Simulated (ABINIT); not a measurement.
# AlP (F-43m): a self-consistent loop beyond G0W0, cycle by cycle

How far does self-consistency move the gap of AlP (F-43m)?

Program: ABINIT 10.8.3. Level of theory: PBE and many-body steps on it, plane waves. Results are calculated unless marked as measured.

### 1. Set-up

The structure is cubic, space group F-43m (No. 216). Conventional cell: a = 5.473 Å, b = 5.473 Å, c = 5.473 Å, α = 90.00°, β = 90.00°, γ = 90.00°. Al has 4 P at 2.37 Å nearest. Nearest to P lie 4 Al at 2.37 Å. Farther neighbours are not listed.

Structure file:

```cif
data_structure
_symmetry_space_group_name_H-M 'P 1'
_symmetry_Int_Tables_number 1
_cell_length_a 3.8700
_cell_length_b 3.8700
_cell_length_c 3.8700
_cell_angle_alpha 60.000
_cell_angle_beta 60.000
_cell_angle_gamma 60.000
_cell_volume 40.98
loop_
_atom_site_label
_atom_site_type_symbol
_atom_site_fract_x
_atom_site_fract_y
_atom_site_fract_z
_atom_site_occupancy
Al1 Al 0.00000 0.00000 0.00000 1
P2 P 0.75000 0.75000 0.75000 1
```

The cell and positions are those that the Materials Project relaxed with its own functionals (PBE, PBE+U or r2SCAN), kept fixed.

### 2. Empty states on the mesh, 4×4×4 mesh, 315 bands

This step: ABINIT 10.8.3; DFT, PBE, plane waves, norm-conserving pseudopotentials.

The sums over transitions need many empty states on a uniform mesh; this step solves for them.

File run.abi:

```
acell 3*1.0 Angstrom
rprim 
  -0.000000000000 2.736483713000 2.736483713000
  2.736483713000 -0.000000000000 2.736483713000
  2.736483713000 2.736483713000 -0.000000000000
ntypat 2
znucl 13 15
natom 2
typat 1 2
xred 
  0.000000000000 0.000000000000 0.000000000000
  0.750000000000 0.750000000000 0.750000000000
pp_dirpath "pseudos"
pseudos "Al.upf, P.upf"
ecut 18
ngkpt 4 4 4
nshiftk 1
shiftk 0 0 0
kptopt 1
chksymbreak 0
irdden 1
istwfk *1
nband 315
prtvol 0
optdriver 6
gwr_task "HDIAGO"
paral_kgb 0
occopt 1
indata_prefix "in"
outdata_prefix "out"
tmpdata_prefix "tmp"
```

Run with:

```sh
$ OMP_NUM_THREADS=1 mpirun -n 8 abinit run.abi > log
```

The program printed:

```text
.Version 10.8.3 of ABINIT. v10.8.2 released Aug 2026.

 Symmetries : space group F-4 3 m (#216); Bravais cF (face-center cubic)
[... echo of the input left out ...]
== DATASET  1 ==================================================================
-   mpi_nproc: 8, omp_nthreads: 1 (-1 if OMP is not activated)

--- !DatasetInfo
iteration_state: {dtset: 1, }
dimensions: {natom: 2, nkpt: 8, mband: 315, nsppol: 1, nspinor: 1, nspden: 1, mpw: 1036, }
cutoff_energies: {ecut:  18.0, pawecutdg:  -1.0, }
[...]
Indirect band gap semiconductor
 Fundamental gap:     1.587 (eV)
   VBM:     3.774 (eV) at k: [ 0.0000E+00,  0.0000E+00,  0.0000E+00]
   CBM:     5.362 (eV) at k: [ 5.0000E-01,  5.0000E-01,  0.0000E+00]
 Direct gap:         3.223 (eV) at k: [ 0.0000E+00,  0.0000E+00,  0.0000E+00]

== END DATASET(S) ==============================================================
================================================================================

 -outvars: echo values of variables after computation  --------
           etotal      0.0000000000E+00
            nband         315
             nkpt           8
          spgroup         216
 [... the other variables as echoed above ...]

 Calculation completed.
```

Run time: 5.2 s. Hardware: 8 MPI ranks of Arm Neoverse N1, shared host; peak memory 0.53 GiB.

Numbers from this step:

```
gap                                                           : 1.587 eV
k of the valence top                                          : 0, 0, 0
k of the conduction bottom                                    : 0.5, 0.5, 0
least direct gap                                              : 3.223 eV
k points computed                                             : 8
lowest point of the top converged band, above the valence top : 203.1023 eV
```

On this mesh the gap is 1.587 eV.

The density comes from a self-consistent run that is not shown.

### 3. Screening, 4×4×4 mesh, 307 bands, screening to 359.2 eV

The RPA dielectric matrix is built and inverted for each q.

This step: RPA screening on PBE, plane waves, norm-conserving pseudopotentials.

run.abi: that of step 2 with these lines changed.

```diff
@@ -20,10 +20,11 @@
 chksymbreak 0
-irdden 1
 istwfk *1
-nband 315
-prtvol 0
-optdriver 6
-gwr_task "HDIAGO"
-paral_kgb 0
 occopt 1
+irdwfk 1
+optdriver 3
+nband 307
+ecuteps 13.2
+inclvkb 2
+awtr 1
+symchi 1
 indata_prefix "in"
```

The program printed:

```text
.Version 10.8.3 of ABINIT. v10.8.2 released Aug 2026.

 Symmetries : space group F-4 3 m (#216); Bravais cF (face-center cubic)
[... echo of the input left out ...]
== DATASET  1 ==================================================================
-   mpi_nproc: 8, omp_nthreads: 1 (-1 if OMP is not activated)

--- !DatasetInfo
iteration_state: {dtset: 1, }
dimensions: {natom: 2, nkpt: 8, mband: 307, nsppol: 1, nspinor: 1, nspden: 1, mpw: 1036, }
cutoff_energies: {ecut:  18.0, pawecutdg:  -1.0, }
electrons: {nelect:   8.00000000E+00, charge:   0.00000000E+00, occopt:   1.00000000E+00, tsmear:   1.00000000E-02, }

 SCREENING: Calculation of the susceptibility and dielectric matrices

 Based on a program developped by R.W. Godby, V. Olevano, G. Onida, and L. Reining.
 Incorporated in ABINIT by V. Olevano, G.-M. Rignanese, and M. Torrent.
.Using double precision arithmetic ; gwpc =  8

[... cell and pseudopotentials left out ...]
--------------------------------------------------------------------------------

 ==== K-mesh for the wavefunctions ====
 Number of points in the irreducible wedge :     8
[... list of points left out ...]
 Together with 24 symmetry operations and time-reversal symmetry
 yields    64 points in the full Brillouin Zone.

 ==== Q-mesh for the screening function ====
 Number of points in the irreducible wedge :     8
[... list of points left out ...]
 Together with 24 symmetry operations and time-reversal symmetry
 yields    64 points in the full Brillouin Zone.

 setmesh: FFT mesh size selected  =    25x   25x   25
          total number of points  =        15625

 vcoul_init : cutoff-mode = AUXILIARY_FUNCTION
 q-points for optical limit:   1
     1)      0.000010    0.000020    0.000030

- screening: taking advantage of time-reversal symmetry
- Maximum band index for partially occupied states nbvw = 4
- Remaining bands to be divided among processors   nbcw = 303
- Number of bands treated by each node ~37

 Number of electrons calculated from density =    8.0000; Expected =    8.0000
 average of density, n =  0.028926
 r_s =    2.0209
 omega_plasma =   16.4058 [eV]

 calculating chi0 at frequencies [eV] :
  1    0.000000E+00    0.000000E+00
  2    0.000000E+00    1.640582E+01

--------------------------------------------------------------------------------
  q-point number  1        q = ( 0.000000, 0.000000, 0.000000) [r.l.u.]
--------------------------------------------------------------------------------
[... chi0 elements left out ...]
 For q-point:  0.000010 0.000020 0.000030
  dielectric constant =  10.7344
  dielectric constant without local fields =  12.2239

  Average fulfillment of the sum rule on Im[epsilon] for q-point    1 :     94.68  [%]
[... wings left out ...]
  q-point number  2        q = ( 0.250000, 0.000000, 0.000000) [r.l.u.]
--------------------------------------------------------------------------------
[... chi0 elements left out ...]
  Average fulfillment of the sum rule on Im[epsilon] for q-point    2 :     94.97  [%]

 [... 6 further q-points ...]
```

The job ended after 77 s (8 MPI ranks; peak memory 1.4 GiB; 10 min of CPU time).

Numbers from this step:

- ε∞ with local fields, on this mesh, along the program's q direction: 10.73
- the same without local fields: 12.22
- plasma frequency: 16.41 eV
- plane waves in the screening matrix: 609

Local fields lower ε∞ by 12 %. On a Γ-centred mesh this coarse the value itself is usually too large, while a short band sum pulls it down.

### 4. G0W0

The self-energy is evaluated for the states that the input lists, and the levels follow from it, in one-shot runs by the linearised quasiparticle equation.

This step: G0W0 on PBE, plane waves, norm-conserving pseudopotentials.

run.abi: that of step 3 with these lines changed.

```diff
@@ -23,8 +23,19 @@
 irdwfk 1
-optdriver 3
+optdriver 4
 nband 307
+gwcalctyp 0
+ecutsigx 18
+symsigma 1
+nkptgw 3
+kptgw 
+  0.0000000000 0.0000000000 0.0000000000
+  0.5000000000 0.5000000000 0.0000000000
+  0.5000000000 0.0000000000 0.0000000000
+bdgw 
+  2 8
+  3 6
+  3 7
 ecuteps 13.2
-inclvkb 2
-awtr 1
-symchi 1
+irdscr 1
+ppmodel 1
 indata_prefix "in"
```

The program printed:

```text
.Version 10.8.3 of ABINIT. v10.8.2 released Aug 2026.

 Symmetries : space group F-4 3 m (#216); Bravais cF (face-center cubic)
[... echo of the input left out ...]
== DATASET  1 ==================================================================
-   mpi_nproc: 8, omp_nthreads: 1 (-1 if OMP is not activated)

--- !DatasetInfo
iteration_state: {dtset: 1, }
dimensions: {natom: 2, nkpt: 8, mband: 307, nsppol: 1, nspinor: 1, nspden: 1, mpw: 1036, }
cutoff_energies: {ecut:  18.0, pawecutdg:  -1.0, }
electrons: {nelect:   8.00000000E+00, charge:   0.00000000E+00, occopt:   1.00000000E+00, tsmear:   1.00000000E-02, }

 SIGMA: Calculation of the GW corrections

 Based on a program developped by R.W. Godby, V. Olevano, G. Onida, and L. Reining.
 Incorporated in ABINIT by V. Olevano, G.-M. Rignanese, and M. Torrent.
.Using double precision arithmetic ; gwpc =  8

[... cell and pseudopotentials left out ...]
--------------------------------------------------------------------------------

 ==== K-mesh for the wavefunctions ====
 Number of points in the irreducible wedge :     8
[... list of points left out ...]
 Together with 24 symmetry operations and time-reversal symmetry
 yields    64 points in the full Brillouin Zone.

 ==== Q-mesh for screening function ====
 Number of points in the irreducible wedge :     8
[... list of points left out ...]
 Together with 24 symmetry operations and time-reversal symmetry
 yields    64 points in the full Brillouin Zone.

 vcoul_init : cutoff-mode = AUXILIARY_FUNCTION
 q-points for optical limit:   1
     1)      0.000010    0.000020    0.000030
 setmesh: FFT mesh size selected  =    27x   27x   27
          total number of points  =        19683

 Number of electrons calculated from density =    8.0000; Expected =    8.0000
 average of density, n =  0.028926
 r_s =    2.0209
 omega_plasma =   16.4058 [eV]

 === KS Band Gaps ===
  >>>> For spin  1
   Minimum direct gap =   3.2230 [eV], located at k-point      :   0.0000  0.0000  0.0000
   Fundamental gap    =   1.5875 [eV], Top of valence bands at :   0.0000  0.0000  0.0000
                                       Bottom of conduction at :   0.5000  0.5000  0.0000
 SIGMA fundamental parameters:
 PLASMON POLE MODEL  1
 number of plane-waves for SigmaX                  965
 number of plane-waves for SigmaC and W            609
 number of plane-waves for wavefunctions           965
 number of bands                                   307
 number of independent spin polarizations            1
 number of spinorial components                      1
 number of k-points in IBZ                           8
 number of q-points in IBZ                           8
 number of symmetry operations                      24
 number of k-points in BZ                           64
 number of q-points in BZ                           64
 number of frequencies for dSigma/dE                 9
 frequency step for dSigma/dE [eV]                0.25
 number of omega for Sigma on real axis              0
 max omega for Sigma on real axis  [eV]           0.00
 zcut for avoiding poles [eV]                     0.10

 EPSILON^-1 parameters (SCR file):
 dimension of the eps^-1 matrix on file            609
 dimension of the eps^-1 matrix used               609
 number of plane-waves for wavefunctions           965
 number of bands                                   307
 number of q-points in IBZ                           8
 number of frequencies                               2
 number of real frequencies                          1
 number of imag frequencies                          1

 matrix elements of self-energy operator (all in [eV])

 Perturbative Calculation

--- !SelfEnergy_ee
iteration_state: {dtset: 1, }
kpoint     : [   0.000,    0.000,    0.000, ]
spin       : 1
KS_gap     :    3.223
QP_gap     :    4.130
Delta_QP_KS:    0.907
data: !SigmaeeData |
     Band     E0 <VxcDFT>   SigX SigC(E0)      Z dSigC/dE  Sig(E)    E-E0       E
        2   3.774 -11.888 -14.159   1.204   0.765  -0.308 -12.704  -0.815   2.959
        3   3.774 -11.888 -14.159   1.204   0.765  -0.308 -12.704  -0.815   2.959
        4   3.774 -11.888 -14.159   1.204   0.765  -0.308 -12.704  -0.815   2.959
        5   6.997 -10.045  -5.478  -4.450   0.778  -0.285  -9.954   0.091   7.089
        6   8.322  -9.511  -4.889  -4.403   0.776  -0.288  -9.341   0.170   8.492
        7   8.322  -9.511  -4.889  -4.403   0.776  -0.288  -9.341   0.170   8.492
[...]
--- !SelfEnergy_ee
iteration_state: {dtset: 1, }
kpoint     : [   0.500,    0.500,    0.000, ]
spin       : 1
KS_gap     :    3.678
QP_gap     :    4.583
Delta_QP_KS:    0.905
data: !SigmaeeData |
     Band     E0 <VxcDFT>   SigX SigC(E0)      Z dSigC/dE  Sig(E)    E-E0       E
[...]
--- !SelfEnergy_ee
iteration_state: {dtset: 1, }
kpoint     : [   0.500,    0.000,    0.000, ]
spin       : 1
KS_gap     :    3.542
QP_gap     :    4.514
Delta_QP_KS:    0.972
data: !SigmaeeData |
     Band     E0 <VxcDFT>   SigX SigC(E0)      Z dSigC/dE  Sig(E)    E-E0       E
[...]
5   6.556  -9.554  -5.290  -4.108   0.784  -0.276  -9.432   0.122   6.678
        6   8.586  -9.194  -4.496  -4.456   0.779  -0.283  -9.005   0.189   8.775
        7   8.586  -9.194  -4.496  -4.456   0.779  -0.283  -9.005   0.189   8.775

== END DATASET(S) ==============================================================
================================================================================

 -outvars: echo values of variables after computation  --------
           etotal      0.0000000000E+00
            nband         307
             nkpt           8
          spgroup         216
 [... the other variables as echoed above ...]

 Calculation completed.
```

It took 3.4 min on 8 MPI ranks; peak memory 2.7 GiB.

Numbers from this step:

```
G0W0 gap on the points computed              : 2.409 eV
starting gap on the mesh                     : 1.587 eV
k of the valence top                         : 0, 0, 0
k of the conduction bottom                   : 0.5, 0.5, 0
Z at the valence top                         : 0.765
Z at the conduction bottom                   : 0.794
least direct G0W0 gap on the computed points : 4.130 eV
```

The gap on the mesh goes from 1.59 eV to 2.41 eV, a correction of +0.82 eV.

### 5. evGW0, cycle 1

This step: evGW0 on PBE, plane waves, norm-conserving pseudopotentials.

run.abi: that of step 4 with these lines changed.

```diff
@@ -25,14 +25,24 @@
 nband 307
-gwcalctyp 0
+gwcalctyp 10
 ecutsigx 18
 symsigma 1
-nkptgw 3
+nkptgw 8
 kptgw 
   0.0000000000 0.0000000000 0.0000000000
+  0.2500000000 0.0000000000 0.0000000000
+  0.5000000000 0.0000000000 0.0000000000
+  0.2500000000 0.2500000000 0.0000000000
+  0.5000000000 0.2500000000 0.0000000000
+  -0.2500000000 0.2500000000 0.0000000000
   0.5000000000 0.5000000000 0.0000000000
-  0.5000000000 0.0000000000 0.0000000000
+  -0.2500000000 0.5000000000 0.2500000000
 bdgw 
-  2 8
-  3 6
-  3 7
+  1 8
+  1 8
+  1 8
+  1 8
+  1 8
+  1 8
+  1 8
+  1 8
 ecuteps 13.2
```

The program printed:

```text
.Version 10.8.3 of ABINIT. v10.8.2 released Aug 2026.

 Symmetries : space group F-4 3 m (#216); Bravais cF (face-center cubic)
[... echo of the input left out ...]
== DATASET  1 ==================================================================
-   mpi_nproc: 8, omp_nthreads: 1 (-1 if OMP is not activated)

--- !DatasetInfo
iteration_state: {dtset: 1, }
dimensions: {natom: 2, nkpt: 8, mband: 307, nsppol: 1, nspinor: 1, nspden: 1, mpw: 1036, }
cutoff_energies: {ecut:  18.0, pawecutdg:  -1.0, }
electrons: {nelect:   8.00000000E+00, charge:   0.00000000E+00, occopt:   1.00000000E+00, tsmear:   1.00000000E-02, }

 SIGMA: Calculation of the GW corrections

 Based on a program developped by R.W. Godby, V. Olevano, G. Onida, and L. Reining.
 Incorporated in ABINIT by V. Olevano, G.-M. Rignanese, and M. Torrent.
.Using double precision arithmetic ; gwpc =  8

[... cell and pseudopotentials left out ...]
--------------------------------------------------------------------------------

 ==== K-mesh for the wavefunctions ====
 Number of points in the irreducible wedge :     8
[... list of points left out ...]
 Together with 24 symmetry operations and time-reversal symmetry
 yields    64 points in the full Brillouin Zone.

 ==== Q-mesh for screening function ====
 Number of points in the irreducible wedge :     8
[... list of points left out ...]
 Together with 24 symmetry operations and time-reversal symmetry
 yields    64 points in the full Brillouin Zone.

 vcoul_init : cutoff-mode = AUXILIARY_FUNCTION
 q-points for optical limit:   1
     1)      0.000010    0.000020    0.000030
 setmesh: FFT mesh size selected  =    27x   27x   27
          total number of points  =        19683

 Number of electrons calculated from density =    8.0000; Expected =    8.0000
[...]
QP_gap     :    4.583
Delta_QP_KS:    0.905
data: !SigmaeeData |
     Band     E_DFT   <VxcDFT>   E(N-1)  <Hhartree>   SigX  SigC[E(N-1)]    Z     dSigC/dE  Sig[E(N)]  DeltaE  E(N)_pert E(N)_diago
[...]
--- !SelfEnergy_ee
iteration_state: {dtset: 1, }
kpoint     : [  -0.250,    0.500,    0.250, ]
spin       : 1
KS_gap     :    7.113
QP_gap     :    8.001
Delta_QP_KS:    0.888
data: !SigmaeeData |
     Band     E_DFT   <VxcDFT>   E(N-1)  <Hhartree>   SigX  SigC[E(N-1)]    Z     dSigC/dE  Sig[E(N)]  DeltaE  E(N)_pert E(N)_diago
[...]
7     9.916    -9.286     9.916    19.202    -4.532    -4.588     0.778    -0.286    -9.157     0.129    10.045    10.082
        8    10.120    -9.133    10.120    19.253    -3.924    -5.062     0.763    -0.311    -9.021     0.112    10.232    10.266

 New Fermi energy :        1.484204E-01 Ha ,    4.038725E+00 eV
 New Exchange energy :    -2.222783E+00 Ha ,   -6.048501E+01 eV

 === QP Band Gaps ===
  >>>> For spin  1
   Minimum direct gap =   4.4068 [eV], located at k-point      :   0.0000  0.0000  0.0000
   Fundamental gap    =   2.6617 [eV], Top of valence bands at :   0.0000  0.0000  0.0000
                                       Bottom of conduction at :   0.5000  0.5000  0.0000

 writing QP data on file : out_QPS

 Convergence of QP corrections
 >>>>> For spin  1 <<<<<
.  kptgw no:  1; Maximum DeltaE = (  -0.815   0.000) for band index:  4
.  kptgw no:  2; Maximum DeltaE = (  -0.854   0.000) for band index:  2
.  kptgw no:  3; Maximum DeltaE = (  -0.939   0.000) for band index:  2
[...]
.  kptgw no:  7; Maximum DeltaE = (  -0.899   0.000) for band index:  3
.  kptgw no:  8; Maximum DeltaE = (  -0.896  -0.000) for band index:  3

== END DATASET(S) ==============================================================
================================================================================

 -outvars: echo values of variables after computation  --------
           etotal      0.0000000000E+00
            nband         307
             nkpt           8
          spgroup         216
 [... the other variables as echoed above ...]

 Calculation completed.
```

Elapsed: 25 min, on 8 MPI ranks; peak memory 2.9 GiB.

This step gave:

| Quantity | Value |
| --- | --- |
| quasiparticle gap on the mesh | 2.662 eV |
| gap of the density functional on the mesh | 1.587 eV |
| k of the valence top | 0, 0, 0 |
| k of the conduction bottom | 0.5, 0.5, 0 |
| Z at the valence top | 0.765 |
| Z at the conduction bottom | 0.794 |
| least direct quasiparticle gap on the computed points | 4.407 eV |

Against G0W0 in ABINIT (4×4×4 mesh, 307 bands, screening to 359.2 eV, Godby-Needs plasmon pole), the gap moves by +0.253 eV. This first cycle still uses the starting levels; it takes the full correction, at all points of the mesh, and its linearised value is 2.409 eV.

(Part 1 of 3 ends here.)

[Paths, hosts, dates, memory and timing lines, banners, echoed tables and standing remarks are left out of the program output.]

[Logs are printed without paths, hosts, clocks, repeated set-up lines and the standing remarks that a program may print on its own settings, such as how far it seeks lower states.]

[Runs of the session that timed out or met a known fault of the program may be left out.]

[Hosts, paths, dates, database ids (printed as entryN), source tags and the programs' standing remarks are cut or masked in the printed files.]

[G0W0 gaps are taken among the corrected bands and points alone; a level outside them can change the order at an edge.]

[Where the unnamed code stands beside ABINIT at settings called matched, ABINIT's density can come from a denser mesh and the files from another edition; pairs whose starting gaps differed by over 0.03 eV were left out, so agreement reads better than it is.]
